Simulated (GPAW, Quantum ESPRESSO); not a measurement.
# F K ELNES/XANES of CaF2 (Fluorite, Fm-3m) from DFT, part 2 of 4

Do two independent programs agree on the F K edge of CaF2 (Fluorite, Fm-3m)? The same cell and functional are run with XSpectra and with GPAW.

Quantum ESPRESSO 7.5 and GPAW 26.7.0; core-hole supercells, plane-wave PAW PBE.

So far. Step 2 (Ground state of the crystal (Quantum ESPRESSO)): The mesh shows a gap of 7.29 eV, so the hole is first treated in a charged cell, without the excited electron. Step 3 (Spectrum without a core hole, F atom 2 (Quantum …): Main maxima below 24 eV (height): 1.3 eV (1.22), 3.7 eV (2.30), 7.3 eV (1.23), 8.1 eV (1.22), 10.3 eV (1.46) and 18.3 eV (1.24). A K edge sees empty p states on the absorber.

## 6. The atom with a core hole (Quantum ESPRESSO)

Level of this step: all-electron atom with a core hole and its PAW potential, PBE, scalar-relativistic (Quantum ESPRESSO).

The frozen core must hold the hole, so the absorber gets a data set of its own.

F.pbe-n-kjpaw-1sch.ld1.in

```
&input
   title='F', zed=9., rel=1, iswitch=3, dft='PBE',
   config='1s1 2s2 2p6'
/
&inputp
   file_pseudopw='F.pbe-n-kjpaw-1sch.UPF', author='',
   lpaw=.true.,
   pseudotype=3,
   lloc=-1,
   rcloc=0.9,
   which_augfun='PSQ',
   rmatch_augfun_nc=.true.,
   nlcc=.true.,
   new_core_ps=.true.,
   rcore=0.7,
   tm=.true.,
   zval=8,
   lgipaw_reconstruction=.true., use_paw_as_gipaw=.true.
/
4
2S  1  0  2.00  0.00  1.00  1.30  0.0
2S  1  0  0.00  0.40  1.00  1.30  0.0
2P  2  1  6.00  0.00  0.90  1.40  0.0
2P  2  1  0.00  0.15  0.90  1.40  0.0
```

Launch:

```bash
$ ld1.x < F.pbe-n-kjpaw-1sch.ld1.in > F.pbe-n-kjpaw-1sch.ld1.out
```

The program printed:

```text
     [... banner and references ...]
PAW data will be used for GIPAW calculation
     --------------------------- All-electron run ----------------------------

     F
     scalar relativistic calculation

     atomic number is  9.00
     dft =PBE   lsd =0 sic =0 latt =0  beta=0.20 tr2=1.0E-14
     Exchange-correlation= PBE
                           (   1   4   3   4   0   0   0)
     mesh =1105 r(mesh) =  99.76081 a.u. xmin = -7.00 dx = 0.01250
     1 Ry =  13.60569312 eV, c = 137.03599908

     n l     nl                  e(Ry)          e(Ha)          e(eV)
     1 0     1S 1( 1.00)       -53.7176       -26.8588      -730.8650
     2 0     2S 1( 2.00)        -2.3873        -1.1937       -32.4815
     2 1     2P 1( 6.00)        -1.0158        -0.5079       -13.8204

     final scf error:  9.3E-16 reached in  26 iterations

     Etot =    -149.136729 Ry,     -74.568364 Ha,   -2029.108564 eV

     Ekin =     148.815989 Ry,      74.407994 Ha,    2024.744676 eV
     Encl =    -370.415504 Ry,    -185.207752 Ha,   -5039.759674 eV
     Eh   =      89.485097 Ry,      44.742548 Ha,    1217.506763 eV
     Exc  =     -17.022310 Ry,      -8.511155 Ha,    -231.600329 eV

     normalization and overlap integrals

     s(1S/1S) =  1.000000  <r> =   0.1706  <r2> =    0.0392  r(max) =   0.1111
     s(1S/2S) = -0.000309
     s(2S/2S) =  1.000000  <r> =   0.9474  <r2> =    1.0970  r(max) =   0.7155
     s(2P/2P) =  1.000000  <r> =   0.9769  <r2> =    1.2797  r(max) =   0.6236

     ------------------------ End of All-electron run ------------------------

     --------------------- Generating PAW atomic setup --------------------

      Generating local potential from pseudized AE potential:
      Matching radius rcloc =   0.9000

[...]
(   1   4   3   4   0   0   0)
     mesh =1105 r(mesh) =  99.76081 a.u. xmin = -7.00 dx = 0.01250
     1 Ry =  13.60569312 eV, c = 137.03599908

     n l     nl                  e(Ry)          e(Ha)          e(eV)
[...]
final scf error:  9.3E-16 reached in  26 iterations

     Etot =    -149.136729 Ry,     -74.568364 Ha,   -2029.108564 eV

     Ekin =     148.815989 Ry,      74.407994 Ha,    2024.744676 eV
     Encl =    -370.415504 Ry,    -185.207752 Ha,   -5039.759674 eV
     Eh   =      89.485097 Ry,      44.742548 Ha,    1217.506763 eV
     Exc  =     -17.022310 Ry,      -8.511155 Ha,    -231.600329 eV

     normalization and overlap integrals

     s(1S/1S) =  1.000000  <r> =   0.1706  <r2> =    0.0392  r(max) =   0.1111
     s(1S/2S) = -0.000309
     s(2S/2S) =  1.000000  <r> =   0.9474  <r2> =    1.0970  r(max) =   0.7155
     s(2P/2P) =  1.000000  <r> =   0.9769  <r2> =    1.2797  r(max) =   0.6236

     ------------------------ End of All-electron run ------------------------

     ---------------------- Testing the pseudopotential ----------------------

     F
     scalar relativistic calculation

     atomic number is  9.00   valence charge is  8.00
     dft = SLA  PW   PBX  PBC   lsd =0 sic =0 latt =0  beta=0.20 tr2=1.0E-14
     mesh =1105 r(mesh) =  99.76081 xmin = -7.00 dx = 0.01250

     n l     nl             e AE (Ry)        e PS (Ry)    De AE-PS (Ry)
     1 0     2S   1( 2.00)       -2.38734       -2.38734        0.00000
     2 1     2P   1( 6.00)       -1.01578       -1.01578        0.00000

     eps = 4.1E-17  iter =  4

     Etot =    -149.136729 Ry,     -74.568364 Ha,   -2029.108564 eV
     Etotps =   -73.600392 Ry,     -36.800196 Ha,   -1001.384345 eV

     Ekin =      70.206890 Ry,      35.103445 Ha,     955.213402 eV
     Encl =    -188.305643 Ry,     -94.152822 Ha,   -2562.028797 eV
     Ehrt =      61.520669 Ry,      30.760335 Ha,     837.031343 eV
     Ecxc =     -17.022308 Ry,      -8.511154 Ha,    -231.600293 eV
     (Ecc =      -0.030274 Ry,      -0.015137 Ha,      -0.411898 eV)

     ---------------------- End of pseudopotential test ----------------------
```

Wall time 0.63 s (1 MPI rank of Arm Neoverse V2, shared host); peak memory 0.12 GiB.

Removing the core electron and adding it to the valence shell costs the free atom 685.1 eV.

## 7. Supercell with FCH, F atom 2 (Quantum ESPRESSO)

The holes are 5.5 Å apart. The excited electron is left out and a uniform background balances the charge.

scf.in

```
&control
   calculation='scf', prefix='x', pseudo_dir='../pp', outdir='tmp', tprnfor=.true.
/
&system
   ibrav=0, nat=12, ntyp=3, nbnd=52
   ecutwfc=57, ecutrho=360
   occupations='fixed'
   tot_charge=1
/
&electrons
   conv_thr=1.2e-07, electron_maxstep=120
   mixing_beta=0.5
/
ATOMIC_SPECIES
Ca 1.0 Ca.pbe-spn-kjpaw.UPF
F0 1.0 F.pbe-n-kjpaw-1sch.UPF
F 1.0 F.pbe-n-kjpaw.UPF
CELL_PARAMETERS angstrom
  0.00000000 -5.46200000 0.00000000
  -5.46200000 0.00000000 0.00000000
  0.00000000 0.00000000 -5.46200000
ATOMIC_POSITIONS crystal
Ca   0.00000000 0.00000000 0.00000000
Ca   0.50000000 0.00000000 0.50000000
Ca   0.00000000 0.50000000 0.50000000
Ca   0.50000000 0.50000000 0.00000000
F0   0.25000000 0.25000000 0.25000000
F    0.75000000 0.25000000 0.75000000
F    0.25000000 0.75000000 0.75000000
F    0.75000000 0.75000000 0.25000000
F    0.75000000 0.75000000 0.75000000
F    0.25000000 0.75000000 0.25000000
F    0.75000000 0.25000000 0.25000000
F    0.25000000 0.25000000 0.75000000
K_POINTS automatic
4 4 4 0 0 0
```

Launch:

```bash
$ OMP_NUM_THREADS=1 mpirun --oversubscribe --bind-to none -np 4 pw.x -nk 4 -in scf.in > scf.out
```

The program printed:

```text
     [... banner and references ...]
[banner, memory and clock lines left out]
using ibrav=0 with symmetry is DISCOURAGED, use correct ibrav instead

     G-vector sticks info

     bravais-lattice index     =            0
     lattice parameter (alat)  =      10.3217  a.u.
     unit-cell volume          =    1099.6429 (a.u.)^3
     number of atoms/cell      =           12
     number of atomic types    =            3
     number of electrons       =        96.00
     number of Kohn-Sham states=           52
     kinetic-energy cutoff     =      57.0000  Ry
     charge density cutoff     =     360.0000  Ry
     scf convergence threshold =      1.2E-07
     mixing beta               =       0.5000
     number of iterations used =            8  plain     mixing
     Exchange-correlation= SLA  PW   PBX  PBC
                           (   1   4   3   4   0   0   0)

     celldm(1)=  10.321684  celldm(2)=   0.000000  celldm(3)=   0.000000
     celldm(4)=   0.000000  celldm(5)=   0.000000  celldm(6)=   0.000000

     crystal axes: (cart. coord. in units of alat)
               a(1) = (   0.000000  -1.000000   0.000000 )
               a(2) = (  -1.000000   0.000000   0.000000 )
               a(3) = (   0.000000   0.000000  -1.000000 )

     reciprocal axes: (cart. coord. in units 2 pi/alat)
               b(1) = ( -0.000000 -1.000000 -0.000000 )
               b(2) = ( -1.000000 -0.000000 -0.000000 )
               b(3) = ( -0.000000 -0.000000 -1.000000 )

     PseudoPot. #1 for Ca:     Pseudo is Projector augmented-wave + core cor, Zval = 10.0

     ../pp/F.pbe-n-kjpaw-1sch.UPF
     Pseudo is Projector augmented-wave + core cor, Zval =  8.0
     Shape of augmentation charge: PSQ
[...]
estimated scf accuracy    <       0.00000486 Ry

     iteration # 11     ecut=    57.00 Ry     beta= 0.50
     Davidson diagonalization with overlap
     ethr =  5.06E-09,  avg # of iterations =  5.2

     End of self-consistent calculation

          k =-0.0000-0.0000-0.0000 (  8025 PWs)   bands (ev):

   -32.5394 -32.4890 -32.4890 -32.4890 -25.7078 -16.6724 -16.6724 -16.3158
   -15.9559 -15.6175 -15.6175 -15.1400 -13.7114 -13.7114 -13.7114 -13.5049
   -13.5049 -13.5049 -13.4298 -13.4298 -13.4298 -13.0182 -12.7108 -12.7108
    -6.9290  -6.9290  -6.9290   1.2155   1.2155   1.2155   1.9069   1.9069
     1.9069   2.0471   2.0471   2.0471   2.3830   2.3830   2.3830   3.4575
     3.4575   3.4575   3.6399   3.6399   3.6399   3.9714   3.9714   3.9714
    10.4632  11.5259  11.5259  11.5259

     [... bands of 9 further k-points ...]

     highest occupied, lowest unoccupied level (ev):     3.9714   10.4632

!    total energy              =   -1025.70126386 Ry
     total all-electron energy =     -6993.210717 Ry
     estimated scf accuracy    <       0.00000010 Ry

     The total energy is the sum of the following terms:
     one-electron contribution =    -278.03053544 Ry
     hartree contribution      =     193.24628918 Ry
     xc contribution           =    -127.85909294 Ry
     ewald contribution        =    -489.73352031 Ry
     one-center paw contrib.   =    -323.32440435 Ry

     convergence has been achieved in  11 iterations

     Forces acting on atoms (cartesian axes, Ry/au):

     atom    1 type  1   force =     0.05430735    0.05430735    0.05430735
     atom    2 type  1   force =     0.05430735   -0.05430735   -0.05430735
     atom    3 type  1   force =    -0.05430735    0.05430735   -0.05430735
[...]
atom   11 type  3   force =    -0.00000000   -0.00000000   -0.00000000
     atom   12 type  3   force =    -0.00000000   -0.00000000   -0.00000000

     Total force =     0.188126     Total SCF correction =     0.001016

     XML data file, charge density, pseudopotentials, collected wavefunctions
```

Wall time 41 s (4 MPI ranks); peak memory 0.27 GiB; 2.7 min of CPU time.

Energy with the hole: -95147.479 eV, cores included.

## 8. Spectrum with FCH, F atom 2 (Quantum ESPRESSO)

The Lanczos recursion gives the spectrum without computing empty bands; each polarisation needs a run of its own on the full k mesh. xe0 is set between filled and empty states, and states below it are cut. The file of filecore holds the core orbital, taken from the hole-free data set.

xspectra.in

```
&input_xspectra
   calculation='xanes_dipole', edge='K'
   prefix='x', outdir='tmp', xiabs=2, xe0=7.2173
   xonly_plot=.false., x_save_file='xanes.sav'
   xniter=3000, xcheck_conv=20, xerror=0.005
   xcoordcrys=.false., xepsilon(1)=1, xepsilon(2)=0, xepsilon(3)=0
/
&plot
   xnepoint=413, xemin=-10, xemax=45, terminator=.true., cut_occ_states=.true.
   xgamma=0.4
/
&pseudos
   filecore='../F.wfc'
/
&cut_occ
   cut_desmooth=0.1, cut_stepl=0.05, cut_stepu=0.05, cut_ierror=1e-5
/
4 4 4 0 0 0
```

Launch:

```bash
$ OMP_NUM_THREADS=1 mpirun --oversubscribe --bind-to none -np 4 xspectra.x -nk 4 -in xspectra.in > xspectra.out
```

The program printed:

```text
     [... banner and references ...]
Reading input_file

     calculation: xanes_dipole

     xepsilon  [cartesian coordinates]:   1.000000   0.000000   0.000000

     xonly_plot: FALSE
        => complete calculation: Lanczos + spectrum plot

     filecore (core-wavefunction file): ../F.wfc

     main plot parameters:
        cut_occ_states: TRUE
        gamma_mode:  constant
        -> using xgamma [eV]:  0.40
        xemin [eV]: -10.00
        xemax [eV]:  45.00
        xnepoint:  413
        xe0 [eV]:   7.217300 (energy zero read in input file)

     WARNING: variable ef_r is obsolete

                      Reading SCF save directory: x.save

     tmp/x.save/

     Exchange-correlation= PBE
                           (   1   4   3   4   0   0   0)

     G-vector sticks info

                           Getting the Fermi energy

     From SCF save directory:
        ehomo [eV]:    3.9714 (highest occupied level)
        elumo [eV]:   10.4632 (lowest occupied level)
        ef    [eV]:    3.9714

     -> ef (in eV) will be written in x_save_file

                           Energy zero of the spectrum

     -> ef will NOT be used as energy zero of the spectrum
       (because xe0 read in input file)

     G-vector sticks info

     bravais-lattice index     =            0
     lattice parameter (alat)  =      10.3217  a.u.
     unit-cell volume          =    1099.6429 (a.u.)^3
     number of atoms/cell      =           12
     number of atomic types    =            3
     number of electrons       =        96.00
     number of Kohn-Sham states=           52
     kinetic-energy cutoff     =      57.0000  Ry
     charge density cutoff     =     360.0000  Ry
     Exchange-correlation= PBE
                           (   1   4   3   4   0   0   0)

     celldm(1)=  10.321684  celldm(2)=   0.000000  celldm(3)=   0.000000
     celldm(4)=   0.000000  celldm(5)=   0.000000  celldm(6)=   0.000000

     crystal axes: (cart. coord. in units of alat)
               a(1) = (   0.000000  -1.000000   0.000000 )
               a(2) = (  -1.000000   0.000000   0.000000 )
               a(3) = (   0.000000   0.000000  -1.000000 )

     reciprocal axes: (cart. coord. in units 2 pi/alat)
               b(1) = ( -0.000000 -1.000000 -0.000000 )
               b(2) = ( -1.000000 -0.000000 -0.000000 )
               b(3) = ( -0.000000 -0.000000 -1.000000 )

     PseudoPot. #1 for Ca:     Pseudo is Projector augmented-wave + core cor, Zval = 10.0

     ../pp/F.pbe-n-kjpaw-1sch.UPF
     Pseudo is Projector augmented-wave + core cor, Zval =  8.0
     Shape of augmentation charge: PSQ
     Using radial grid of 1105 points,  4 beta functions with:
                l(1) =   0
                l(2) =   0
                l(3) =   1
                l(4) =   1
     Q(r) pseudized with 0 coefficients

     ../pp/F.pbe-n-kjpaw.UPF
     Pseudo is Projector augmented-wave + core cor, Zval =  7.0
     Shape of augmentation charge: PSQ
     Using radial grid of 1105 points,  4 beta functions with:
                l(1) =   0
                l(2) =   0
                l(3) =   1
                l(4) =   1
     Q(r) pseudized with 0 coefficients

     atomic species   valence    mass     pseudopotential
     Ca               10.00     1.00000     Ca( 1.00)
     F0                8.00     1.00000     F ( 1.00)
     F                 7.00     1.00000     F ( 1.00)

     24 Sym. Ops. (no inversion) found

   Cartesian axes

     site n.     atom                  positions (alat units)
         1        Ca     tau(   1) = (   0.0000000   0.0000000   0.0000000  )
         2        Ca     tau(   2) = (   0.0000000  -0.5000000  -0.5000000  )
         3        Ca     tau(   3) = (  -0.5000000   0.0000000  -0.5000000  )
         4        Ca     tau(   4) = (  -0.5000000  -0.5000000   0.0000000  )
         5        F0     tau(   5) = (  -0.2500000  -0.2500000  -0.2500000  )
         6        F      tau(   6) = (  -0.2500000  -0.7500000  -0.7500000  )
         7        F      tau(   7) = (  -0.7500000  -0.2500000  -0.7500000  )
[...]
k(    3) = (  -0.0000000  -0.0000000  -0.5000000), wk =   0.0312500
        k(    4) = (  -0.0000000  -0.0000000  -0.7500000), wk =   0.0312500
        k(    5) = (  -0.2500000  -0.0000000  -0.0000000), wk =   0.0312500
[...]
k(   62) = (  -0.7500000  -0.7500000  -0.2500000), wk =   0.0312500
        k(   63) = (  -0.7500000  -0.7500000  -0.5000000), wk =   0.0312500
        k(   64) = (  -0.7500000  -0.7500000  -0.7500000), wk =   0.0312500

     Dense  grid:   126923 G-vectors     FFT dimensions: (  64,  64,  64)

     Smooth grid:    63989 G-vectors     FFT dimensions: (  50,  50,  50)

     The potential is recalculated from file :
     tmp/x.save/charge-density

     Starting wfcs are   64 atomic wfcs
     Checking if some PAW data can be deallocated...

               Reading core wavefunction file for the absorbing atom

     ../F.wfc successfully read

                              Attributing the PAW radii
                     for the absorbing atom [units: Bohr radius]

        PAW proj 1: r_paw(l= 0)= 1.95  (1.5*r_cut)
        PAW proj 2: r_paw(l= 0)= 1.95  (1.5*r_cut)
        PAW proj 3: r_paw(l= 1)= 2.10  (1.5*r_cut)
        PAW proj 4: r_paw(l= 1)= 2.10  (1.5*r_cut)

        NB: The calculation will not necessary use all these r_paw values.
            - For a edge in the electric-dipole approximation,
              only the r_paw(l=1) values are used.
            - For a K edge in the electric-quadrupole approximation,
              only the r_paw(l=2) values are used.

            - For a L2 or L3 edge in the electric-quadrupole approximation,

              all projectors (s, p and d) are used.

                          Starting XANES calculation
                     in the electric dipole approximation

     Method of calculation based on the Lanczos recursion algorithm
        - STEP 1: Construction of a kpoint-dependent Lanczos basis,
          in which the Hamiltonian is tridiagonal (each 'iter'
          corresponds to the calculation of one more Lanczos vector)
        - STEP 2: Calculation of the cross-section as a continued fraction
          averaged over the k-points.

     ... Begin STEP 1 ...

        Radial transition matrix element(s) used in the calculation of the
        initial vector of the Lanczos basis (|tilde{phi}_abs> normalized)
        | For PAW proj. (l=1) #1: radial matrix element =   0.145259052
        | For PAW proj. (l=1) #2: radial matrix element =   0.191705787

NB: the    16 k-point are not all listed below because npool=  4
        |-------------------------------------------------------------
        ! k-point #     1:  (-0.0000, -0.0000, -0.0000),  0.0312,   1
        |-------------------------------------------------------------
 okvan= T
        |   Norm of the initial Lanczos vector: 0.81894407E-01
        |   Estimated error at iter     20:   1.00000732
        |   Estimated error at iter     40:   0.30243781
        |   Estimated error at iter     60:   0.14518920
        |   Estimated error at iter     80:   0.07175706
        |   Estimated error at iter    100:   0.12975500
[...]
!   => CONVERGED at iter    240 with error=  0.00452615
        |-------------------------------------------------------------
        ! k-point #     2:  (-0.0000, -0.0000, -0.2500),  0.0312,   1
        |-------------------------------------------------------------
 okvan= T
        |   Norm of the initial Lanczos vector: 0.81896428E-01
[...]
!   => CONVERGED at iter    340 with error=  0.00331004
        |-------------------------------------------------------------
     [... 13 further k-points ...]
        ! k-point #    16:  (-0.7500, -0.0000, -0.7500),  0.0312,   1
        |-------------------------------------------------------------
 okvan= T
        |   Norm of the initial Lanczos vector: 0.81875311E-01
[...]
|   Estimated error at iter    360:   0.01037262
        |   Estimated error at iter    380:   0.00923777
        |   Estimated error at iter    400:   0.00557457
        !   => CONVERGED at iter    420 with error=  0.00404300

     Results of STEP 1 successfully written in x_save_file
     x_save_file name:
     ->  xanes.sav
     x_save_file version:  2

     ... End STEP 1 ...

     ... Begin STEP 2 ...

     The spectrum is calculated using the following parameters:
        xe0 [eV]:    7.2173
        the occupied states are elimintate from the spectrum
        xemin [eV]: -10.00
        xemax [eV]:  45.00
        xnepoint:  413
        constant broadening parameter [eV]:    0.400
        Core level energy [eV]:  -696.7
         (from electron binding energy of neutral atoms in X-ray data booklet)

     Cross-section successfully written in xanes.dat

     ... End STEP 2 ...

                                END JOB XSpectra
```

Elapsed: 51 s, on 4 MPI ranks; peak memory 0.2 GiB.

The F K spectrum, F atom 2, full core hole (charged cell) (energy from the lowest empty level; intensity scaled to a mean of 1 over the first 20 eV; the points at xe0, where the cut of filled states can leave a spike, are interpolated):

```csv
E (eV),intensity
-2.00,0.06
-1.25,0.09
-0.50,0.14
0.25,0.31
1.00,1.10
1.75,1.65
2.50,1.22
3.25,2.07
4.00,1.36
4.75,0.65
5.50,0.65
6.25,0.64
7.00,1.31
7.75,1.49
8.50,1.02
9.25,0.99
10.00,1.20
10.75,1.21
11.50,0.74
12.25,0.82
13.00,0.78
13.75,0.77
14.50,0.74
15.25,0.90
16.00,0.71
16.75,0.73
17.50,1.17
18.25,1.16
19.00,0.71
19.75,0.58
20.50,0.54
21.25,0.43
22.00,0.44
22.75,0.33
23.50,0.44
24.25,0.47
25.00,0.78
25.75,1.10
26.50,1.00
27.25,0.97
28.00,1.39
28.75,1.28
29.50,1.08
30.25,0.95
31.00,0.89
31.75,0.82
```

Main maxima below 24 eV (height): 1.4 eV (1.92), 3.4 eV (2.28), 7.4 eV (1.65), 10.5 eV (1.27), 15.5 eV (0.94) and 17.9 eV (1.38). 

The hole costs E(hole) − E(ground) = 685.55 eV, and the lowest empty level of the hole cell lies at 10.46 eV, which puts the zero at 696.02 eV. One term is added: -9.97 eV, since the hole is spin-paired here and a spin-polarised one costs that much less in the free atom (computed apart). The photon energy is then 686.05 eV. The functional and the charged cell's background leave an error of a few eV in such absolute values.

(Continued in part 3 of 4.)

[Banner, clock and machine lines of the logs are left out without a mark of their own.]

[Logs are printed without paths, hosts, clocks, repeated set-up lines and the standing remarks that a program may print on its own settings, such as how far it seeks lower states.]

[Hosts, paths, dates, database ids (printed as entryN), source tags and the programs' standing remarks are cut or masked in the printed files.]

[Lists of maxima count a maximum above −3 eV only where it reaches 4 % of the highest in the window and stands out from its surroundings by 2 % of it (1.5 % where it reaches 55 %); shoulders and weaker maxima are passed over, and of the rest the first, up to two pre-edge ones and the few strongest are named.]
